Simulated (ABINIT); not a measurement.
# Beyond one shot: GeSe (Pnma)

How far does self-consistency move the gap of GeSe (Pnma)?

Program: ABINIT 10.8.3. Level of theory: PBE and many-body steps on it, plane waves. Results are calculated unless marked as measured.

The database entry behind the starting cell differs from later determinations by our own check (about 0.3 % short), so it need not match the best structure at ambient conditions.

## Step 1: Starting point

It takes space group Pnma (No. 62, orthorhombic). Conventional cell: a = 10.790 Å, b = 3.820 Å, c = 4.380 Å, α = 90.00°, β = 90.00°, γ = 90.00°. Nearest to Ge lie 3 Se at 2.54 to 2.58 Å. Nearest to Se lie 3 Ge at 2.54 to 2.58 Å. Farther neighbours and most contacts between anions are not listed.

The cell and positions come from the Crystallography Open Database and are kept as given unless a step says otherwise.

## Step 2: Empty states on the mesh, 1×4×4 mesh, 225 bands

This step: ABINIT 10.8.3; DFT, PBE, plane waves, norm-conserving pseudopotentials.

The sums over transitions need many empty states on a uniform mesh; this step solves for them.

Input file run.abi:

```
acell 3*1.0 Angstrom
rprim 
  10.790000000000 0.000000000000 0.000000000000
  0.000000000000 3.820000000000 0.000000000000
  0.000000000000 0.000000000000 4.380000000000
ntypat 2
znucl 32 34
natom 8
typat 1 1 1 1 2 2 2 2
xred 
  0.121000000000 0.750000000000 0.894000000000
  0.621000000000 0.750000000000 0.606000000000
  0.379000000000 0.250000000000 0.394000000000
  0.879000000000 0.250000000000 0.106000000000
  0.852000000000 0.750000000000 0.497000000000
  0.352000000000 0.750000000000 0.003000000000
  0.648000000000 0.250000000000 0.997000000000
  0.148000000000 0.250000000000 0.503000000000
pp_dirpath "pseudos"
pseudos "Ge.upf, Se.upf"
ecut 56
ngkpt 1 4 4
nshiftk 1
shiftk 0 0 0
kptopt 1
chksymbreak 0
iscf -2
irdden 1
istwfk *1
nband 225
nbdbuf 20
tolwfr 1e-09
nstep 60
prtvol 0
indata_prefix "in"
outdata_prefix "out"
tmpdata_prefix "tmp"
```

On the command line:

```sh
> OMP_NUM_THREADS=1 mpirun -n 4 abinit run.abi > log
```

Numbers of over 12 decimals in the logs are rounded to 6 here.

The program printed:

```text
.Version 10.8.3 of ABINIT. v10.8.2 released Aug 2026.

 Symmetries : space group Pn m a (# 62); Bravais oP (primitive ortho.)
[... echo of the input left out ...]
== DATASET  1 ==================================================================
-   mpi_nproc: 4, omp_nthreads: 1 (-1 if OMP is not activated)

--- !DatasetInfo
iteration_state: {dtset: 1, }
dimensions: {natom: 8, nkpt: 9, mband: 225, nsppol: 1, nspinor: 1, nspden: 1, mpw: 24448, }
cutoff_energies: {ecut:  56.0, pawecutdg:  -1.0, }
[...]
1.59355    1.60763    1.61302    1.63123    1.63272    1.63642    1.64580    1.64667
   1.65765    1.66019    1.66992    1.67057    1.67285    1.67760    1.68000    1.68114
   1.69143
 prteigrs : prtvol=0 or 1, do not print more k-points.

== END DATASET(S) ==============================================================
================================================================================

 -outvars: echo values of variables after computation  --------
            nband         225
             nkpt           9
          spgroup          62
 [... the other variables as echoed above ...]

 Calculation completed.
```

The job ended after 9.5 min (4 MPI ranks of AMD EPYC 9R45, shared host; peak memory 1.3 GiB).

This step gave:

* gap: 0.7380 eV
* k of the valence top: 0, 0, 0
* k of the conduction bottom: 0, 0, 0
* least direct gap: 0.7380 eV
* k points computed: 9
* lowest point of the top converged band, above the valence top: 34.97 eV

On this mesh the gap is 0.738 eV.

The density comes from a self-consistent run that is not shown.

## Step 3: Screening, 1×4×4 mesh, 205 bands, screening to 103.4 eV

The RPA dielectric matrix is built and inverted for each q.

This step: RPA screening on PBE, plane waves, norm-conserving pseudopotentials.

run.abi, as its differences from that of step 2:

```diff
@@ -26,10 +26,11 @@
 chksymbreak 0
-iscf -2
-irdden 1
 istwfk *1
-nband 225
-nbdbuf 20
-tolwfr 1e-09
-nstep 60
-prtvol 0
+occopt 1
+irdwfk 1
+optdriver 3
+nband 205
+ecuteps 3.8
+inclvkb 2
+awtr 1
+symchi 1
 indata_prefix "in"
@@ -37 +38,2 @@
 tmpdata_prefix "tmp"
+gwmem 10
```

The program printed:

```text
.Version 10.8.3 of ABINIT. v10.8.2 released Aug 2026.

 Symmetries : space group Pn m a (# 62); Bravais oP (primitive ortho.)
[... echo of the input left out ...]
== DATASET  1 ==================================================================
-   mpi_nproc: 4, omp_nthreads: 1 (-1 if OMP is not activated)

--- !DatasetInfo
iteration_state: {dtset: 1, }
dimensions: {natom: 8, nkpt: 9, mband: 205, nsppol: 1, nspinor: 1, nspden: 1, mpw: 24448, }
cutoff_energies: {ecut:  56.0, pawecutdg:  -1.0, }
electrons: {nelect:   1.84000000E+02, charge:   0.00000000E+00, occopt:   1.00000000E+00, tsmear:   1.00000000E-02, }

 SCREENING: Calculation of the susceptibility and dielectric matrices

 Based on a program developped by R.W. Godby, V. Olevano, G. Onida, and L. Reining.
 Incorporated in ABINIT by V. Olevano, G.-M. Rignanese, and M. Torrent.
.Using double precision arithmetic ; gwpc =  8

[... cell and pseudopotentials left out ...]
--------------------------------------------------------------------------------

 ==== K-mesh for the wavefunctions ====
 Number of points in the irreducible wedge :     9
[... list of points left out ...]
 Together with  8 symmetry operations and time-reversal symmetry
 yields    16 points in the full Brillouin Zone.

 ==== Q-mesh for the screening function ====
 Number of points in the irreducible wedge :     9
[... list of points left out ...]
 Together with  8 symmetry operations and time-reversal symmetry
 yields    16 points in the full Brillouin Zone.

 setmesh: FFT mesh size selected  =    90x   32x   36
          total number of points  =       103680

 vcoul_init : cutoff-mode = AUXILIARY_FUNCTION
 q-points for optical limit:   1
     1)      0.000010    0.000020    0.000030

- screening: taking advantage of time-reversal symmetry
- Maximum band index for partially occupied states nbvw = 92
- Remaining bands to be divided among processors   nbcw = 113
- Number of bands treated by each node ~28

 Number of electrons calculated from density =  184.0000; Expected =  184.0000
 average of density, n =  0.151030
 r_s =    1.1649
 omega_plasma =   37.4875 [eV]

 calculating chi0 at frequencies [eV] :
  1    0.000000E+00    0.000000E+00
  2    0.000000E+00    3.748752E+01

--------------------------------------------------------------------------------
  q-point number  1        q = ( 0.000000, 0.000000, 0.000000) [r.l.u.]
--------------------------------------------------------------------------------
[... chi0 elements left out ...]
 For q-point:  0.000010 0.000020 0.000030
  dielectric constant =  14.0632
  dielectric constant without local fields =  16.2162

  Average fulfillment of the sum rule on Im[epsilon] for q-point    1 :     22.84  [%]
[... wings left out ...]
  q-point number  2        q = ( 0.000000, 0.250000, 0.000000) [r.l.u.]
--------------------------------------------------------------------------------
[... chi0 elements left out ...]
  Average fulfillment of the sum rule on Im[epsilon] for q-point    2 :     23.87  [%]

 [... 7 further q-points ...]
```

The job ended after 11 min (4 MPI ranks; peak memory 2.9 GiB; 46 min of CPU time).

This step gave:

| Item | Value |
| --- | --- |
| ε∞ with local fields, on this mesh, along the program's q direction | 14.06 |
| the same without local fields | 16.22 |
| plasma frequency | 37.49 eV |
| plane waves in the screening matrix | 429 |

Local fields lower ε∞ by 13 %. On a Γ-centred mesh this coarse the value itself is usually too large, while a short band sum pulls it down.

## Step 4: G0W0

The self-energy is evaluated for the states that the input lists, and the levels follow from it, in one-shot runs by the linearised quasiparticle equation.

This step: G0W0 on PBE, plane waves, norm-conserving pseudopotentials.

run.abi, as its differences from that of step 3:

```diff
@@ -29,8 +29,15 @@
 irdwfk 1
-optdriver 3
+optdriver 4
 nband 205
+gwcalctyp 0
+ecutsigx 56
+symsigma 1
+nkptgw 1
+kptgw 
+  0.0000000000 0.0000000000 0.0000000000
+bdgw 
+  91 94
 ecuteps 3.8
-inclvkb 2
-awtr 1
-symchi 1
+irdscr 1
+ppmodel 1
 indata_prefix "in"
```

The program printed:

```text
.Version 10.8.3 of ABINIT. v10.8.2 released Aug 2026.

 Symmetries : space group Pn m a (# 62); Bravais oP (primitive ortho.)
[... echo of the input left out ...]
== DATASET  1 ==================================================================
-   mpi_nproc: 4, omp_nthreads: 1 (-1 if OMP is not activated)

--- !DatasetInfo
iteration_state: {dtset: 1, }
dimensions: {natom: 8, nkpt: 9, mband: 205, nsppol: 1, nspinor: 1, nspden: 1, mpw: 24448, }
cutoff_energies: {ecut:  56.0, pawecutdg:  -1.0, }
electrons: {nelect:   1.84000000E+02, charge:   0.00000000E+00, occopt:   1.00000000E+00, tsmear:   1.00000000E-02, }

 SIGMA: Calculation of the GW corrections

 Based on a program developped by R.W. Godby, V. Olevano, G. Onida, and L. Reining.
 Incorporated in ABINIT by V. Olevano, G.-M. Rignanese, and M. Torrent.
.Using double precision arithmetic ; gwpc =  8

[... cell and pseudopotentials left out ...]
--------------------------------------------------------------------------------

 ==== K-mesh for the wavefunctions ====
 Number of points in the irreducible wedge :     9
[... list of points left out ...]
 Together with  8 symmetry operations and time-reversal symmetry
 yields    16 points in the full Brillouin Zone.

 ==== Q-mesh for screening function ====
 Number of points in the irreducible wedge :     9
[... list of points left out ...]
 Together with  8 symmetry operations and time-reversal symmetry
 yields    16 points in the full Brillouin Zone.

 vcoul_init : cutoff-mode = AUXILIARY_FUNCTION
 q-points for optical limit:   1
     1)      0.000010    0.000020    0.000030
 setmesh: FFT mesh size selected  =   144x   50x   60
          total number of points  =       432000

 Number of electrons calculated from density =  184.0000; Expected =  184.0000
 average of density, n =  0.151030
 r_s =    1.1649
 omega_plasma =   37.4875 [eV]

 === KS Band Gaps ===
  >>>> For spin  1
   Minimum direct gap =   0.7378 [eV], located at k-point      :   0.0000  0.0000  0.0000
   Fundamental gap    =   0.7378 [eV], Top of valence bands at :   0.0000  0.0000  0.0000
                                       Bottom of conduction at :   0.0000  0.0000  0.0000
 SIGMA fundamental parameters:
 PLASMON POLE MODEL  1
 number of plane-waves for SigmaX                24355
 number of plane-waves for SigmaC and W            429
 number of plane-waves for wavefunctions         24355
 number of bands                                   205
 number of independent spin polarizations            1
 number of spinorial components                      1
 number of k-points in IBZ                           9
 number of q-points in IBZ                           9
 number of symmetry operations                       8
 number of k-points in BZ                           16
 number of q-points in BZ                           16
 number of frequencies for dSigma/dE                 9
 frequency step for dSigma/dE [eV]                0.25
 number of omega for Sigma on real axis              0
 max omega for Sigma on real axis  [eV]           0.00
 zcut for avoiding poles [eV]                     0.10

 EPSILON^-1 parameters (SCR file):
 dimension of the eps^-1 matrix on file            429
 dimension of the eps^-1 matrix used               429
 number of plane-waves for wavefunctions         24355
 number of bands                                   205
 number of q-points in IBZ                           9
 number of frequencies                               2
 number of real frequencies                          1
 number of imag frequencies                          1

 matrix elements of self-energy operator (all in [eV])

 Perturbative Calculation

--- !SelfEnergy_ee
iteration_state: {dtset: 1, }
kpoint     : [   0.000,    0.000,    0.000, ]
spin       : 1
KS_gap     :    0.738
QP_gap     :    1.057
Delta_QP_KS:    0.319
data: !SigmaeeData |
     Band     E0 <VxcDFT>   SigX SigC(E0)      Z dSigC/dE  Sig(E)    E-E0       E
       91   5.337 -13.588 -15.521   1.941   0.787  -0.271 -13.582   0.006   5.343
       92   6.069 -14.202 -15.764   1.709   0.789  -0.268 -14.086   0.116   6.185
       93   6.807 -11.481  -7.562  -3.373   0.796  -0.256 -11.046   0.435   7.242
       94   8.824 -11.341  -7.325  -3.460   0.800  -0.250 -10.896   0.445   9.270

== END DATASET(S) ==============================================================
================================================================================

 -outvars: echo values of variables after computation  --------
           etotal      0.0000000000E+00
            nband         205
             nkpt           9
          spgroup          62
 [... the other variables as echoed above ...]

 Calculation completed.
```

It took 20 s on 4 MPI ranks; peak memory 1.9 GiB.

Numbers from this step:

```yaml
g0w0_gap_on_the_points_computed: 1.057 eV
starting_gap_on_the_mesh: 0.7380 eV
k_of_the_valence_top: 0, 0, 0
k_of_the_conduction_bottom: 0, 0, 0
z_at_the_valence_top: 0.789
z_at_the_conduction_bottom: 0.796
least_direct_g0w0_gap_on_the_computed_points: 1.057 eV
```

The gap on the mesh goes from 0.74 eV to 1.06 eV, a correction of +0.32 eV.

[end of part 1 of 2]

[Paths, hosts, dates, memory and timing lines, banners, echoed tables and standing remarks are left out of the program output.]

[Logs are printed without paths, hosts, clocks, repeated set-up lines and the standing remarks that a program may print on its own settings, such as how far it seeks lower states.]

[Runs of the session that timed out or met a known fault of the program may be left out.]

[Hosts, paths, dates, database ids (printed as entryN), source tags and the programs' standing remarks are cut or masked in the printed files.]

[G0W0 gaps are taken among the corrected bands and points alone; a level outside them can change the order at an edge.]

[Where the unnamed code stands beside ABINIT at settings called matched, ABINIT's density can come from a denser mesh and the files from another edition; pairs whose starting gaps differed by over 0.03 eV were left out, so agreement reads better than it is.]
